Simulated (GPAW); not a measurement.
# MgF2 (Sellaite): G0W0 on several meshes in GPAW

Aim: the GW shift of MgF2 (Sellaite) against the k mesh.

Program: GPAW 26.7.0. Level of theory: LDA and many-body steps on it, plane waves. Results are calculated unless marked as measured.

Report form: the programs' logs are mostly left out.

## (1) Starting point

The structure is tetragonal, space group P4_2/mnm (No. 136). Conventional cell: a = 4.625 Å, b = 4.625 Å, c = 3.052 Å, α = 90.00°, β = 90.00°, γ = 90.00°. Mg has 6 F at 1.98 to 2.00 Å nearest. F has 3 Mg at 1.98 to 2.00 Å nearest. Farther neighbours and most contacts between anions are not listed.

Coordinates:

```xyz
6
Lattice="4.6250 0.0000 0.0000 0.0000 4.6250 0.0000 0.0000 0.0000 3.0520" Properties=species:S:1:pos:R:3 pbc="T T T"
Mg    0.0000    0.0000    0.0000
Mg    2.3125    2.3125    1.5260
F     1.4014    1.4014    0.0000
F     0.9111    3.7139    1.5260
F     3.2236    3.2236    0.0000
F     3.7139    0.9111    1.5260
```

The cell and positions come from the Crystallography Open Database and are kept as given unless a step says otherwise.

## (2) Empty states on the mesh, 4×4×6 mesh, 429 bands

This step: GPAW 26.7.0; DFT, LDA, plane waves, PAW.

The sums over transitions need many empty states on a uniform mesh; this step solves for them.

Input file run.py:

```python
import json
import numpy as np
from gpaw.mpi import world
from gpaw import GPAW

calc = GPAW('gs.gpw').fixed_density(kpts={'size': (4, 4, 6), 'gamma': True},
    parallel={'domain': 1, 'band': 1},
    txt='nscf.txt')
calc.diagonalize_full_hamiltonian(nbands=429)
calc.write('full.gpw', mode='all')
res = {}
kpts = calc.get_ibz_k_points()
res['kpts'] = kpts
res['eigenvalues'] = [calc.get_eigenvalues(kpt=k) for k in range(len(kpts))]
res['n_electrons'] = calc.get_number_of_electrons()

if world.rank == 0:
    with open('result.json', 'w') as f:
        json.dump(res, f, default=lambda x: x.tolist())
```

Launch:

```
> mpirun -n 4 gpaw python run.py
```

The job ended after 83 s (4 MPI ranks of Arm Neoverse V2, shared host; peak memory 2.5 GiB).

Numbers from this step:

- gap: 6.767 eV
- k of the valence top: 0, 0, 0
- k of the conduction bottom: 0, 0, 0
- least direct gap: 6.767 eV
- k points computed: 28
- lowest point of the top converged band, above the valence top: 190.6706 eV

On this mesh the gap is 6.767 eV.

## (3) 4×4×6

G0W0 replaces the xc potential by the self-energy, built once from these orbitals. Only a window of levels is corrected, while the sums run over the empty bands that the input names.

This step: G0W0 on LDA, plane waves, PAW.

Input file run.py:

```python
import json
import numpy as np
from gpaw.mpi import world
from gpaw.response.g0w0 import G0W0

gw = G0W0('full.gpw',
    filename='gw',
    kpts=[0],
    bands=(22, 26),
    ecut=120,
    nbands=194,
    integrate_gamma='WS',
    ppa=True)
gw.calculate()
res = {mode: {k: v for k, v in r.items() if k != 'sigma_eskwn'}
       for mode, r in gw.all_results.items()}

if world.rank == 0:
    with open('result.json', 'w') as f:
        json.dump(res, f, default=lambda x: x.tolist())
```

Launch:

```
> mpirun -n 4 gpaw python run.py
```

Wall time 6.5 min (4 MPI ranks); peak memory 2 GiB; 26 min of CPU time.

This step gave:

```
G0W0 gap on the points computed              : 11.12 eV
least direct G0W0 gap on the computed points : 11.12 eV
Z at the valence top                         : 0.8217
Z at the conduction bottom                   : 0.8944
starting gap on the mesh                     : 6.767 eV
k of the valence top                         : 0, 0, 0
k of the conduction bottom                   : 0, 0, 0
```

The gap on the mesh goes from 6.77 eV to 11.12 eV, a correction of +4.35 eV.

## (4) Empty states on the mesh, 4×4×4 mesh, 204 bands

This step: DFT, LDA, plane waves, PAW.

Input file run.py:

```python
import json
import numpy as np
from gpaw.mpi import world
from gpaw import GPAW

calc = GPAW('gs.gpw').fixed_density(kpts={'size': (4, 4, 4), 'gamma': True},
    parallel={'domain': 1, 'band': 1},
    txt='nscf.txt')
calc.diagonalize_full_hamiltonian(nbands=204)
calc.write('full.gpw', mode='all')
res = {}
kpts = calc.get_ibz_k_points()
res['kpts'] = kpts
res['eigenvalues'] = [calc.get_eigenvalues(kpt=k) for k in range(len(kpts))]
res['n_electrons'] = calc.get_number_of_electrons()

if world.rank == 0:
    with open('result.json', 'w') as f:
        json.dump(res, f, default=lambda x: x.tolist())
```

Launch:

```
> mpirun -n 4 gpaw python run.py
```

It took 64 s on 4 MPI ranks; peak memory 2.3 GiB; 4.2 min of CPU time.

Numbers from this step:

```
gap                                                           : 6.767 eV
k of the valence top                                          : 0, 0, 0
k of the conduction bottom                                    : 0, 0, 0
least direct gap                                              : 6.767 eV
k points computed                                             : 21
lowest point of the top converged band, above the valence top : 107.8937 eV
```

On this mesh the gap is 6.767 eV.

## (5) 4×4×4

This step: G0W0 on LDA, plane waves, PAW.

Input file run.py:

```python
import json
import numpy as np
from gpaw.mpi import world
from gpaw.response.g0w0 import G0W0

gw = G0W0('full.gpw',
    filename='gw',
    kpts=[0],
    bands=(22, 26),
    ecut=120,
    nbands=194,
    integrate_gamma='WS',
    ppa=True)
gw.calculate()
res = {mode: {k: v for k, v in r.items() if k != 'sigma_eskwn'}
       for mode, r in gw.all_results.items()}

if world.rank == 0:
    with open('result.json', 'w') as f:
        json.dump(res, f, default=lambda x: x.tolist())
```

Launch:

```
> mpirun -n 4 gpaw python run.py
```

Wall time 3.3 min (4 MPI ranks); peak memory 1.5 GiB.

This step gave:

```yaml
g0w0_gap_on_the_points_computed: 11.13 eV
least_direct_g0w0_gap_on_the_computed_points: 11.13 eV
z_at_the_valence_top: 0.8222
z_at_the_conduction_bottom: 0.8943
starting_gap_on_the_mesh: 6.767 eV
k_of_the_valence_top: 0, 0, 0
k_of_the_conduction_bottom: 0, 0, 0
```

Against G0W0 in GPAW (4×4×6 mesh, 194 bands, screening to 120 eV, Godby-Needs plasmon pole), the gap moves by +0.004 eV.

## (6) The runs together

Times are wall times on 4 MPI ranks of Arm Neoverse V2, shared host, good to a factor of about two.

```
  run   mesh  bands  screening cutoff (eV)  DFT gap (eV)  gap on the mesh (eV)  direct (eV)     time
4×4×6  4×4×6    194                    120         6.767                11.122       11.122  6.5 min
4×4×4  4×4×4    194                    120         6.767                11.126       11.126  3.3 min
```

## (7) What came out

| Item | Value |
| --- | --- |
| 4×4×6 | 11.122 eV |
| 4×4×4 | 11.126 eV |
| known limits | not at the basis limit; coarse k mesh |

In words: 4×4×4: +0.004 eV against 4×4×6. Bands and cutoff are finite, so the gap is not at the basis limit. The miss can reach some tenths of an eV and take either sign; the mesh is an error of its own. These stock PAW sets were not made for GW. In the G0W0 runs levels were corrected at 1 k point alone, so a gap called «on the mesh» is the least over those, and an edge elsewhere would be missed.

[Paths, hosts, dates, memory and timing lines, banners, echoed tables and standing remarks are left out of the program output.]

[Logs are printed without paths, hosts, clocks, repeated set-up lines and the standing remarks that a program may print on its own settings, such as how far it seeks lower states.]

[Runs of the session that timed out or met a known fault of the program may be left out.]

[Hosts, paths, dates, database ids (printed as entryN), source tags and the programs' standing remarks are cut or masked in the printed files.]
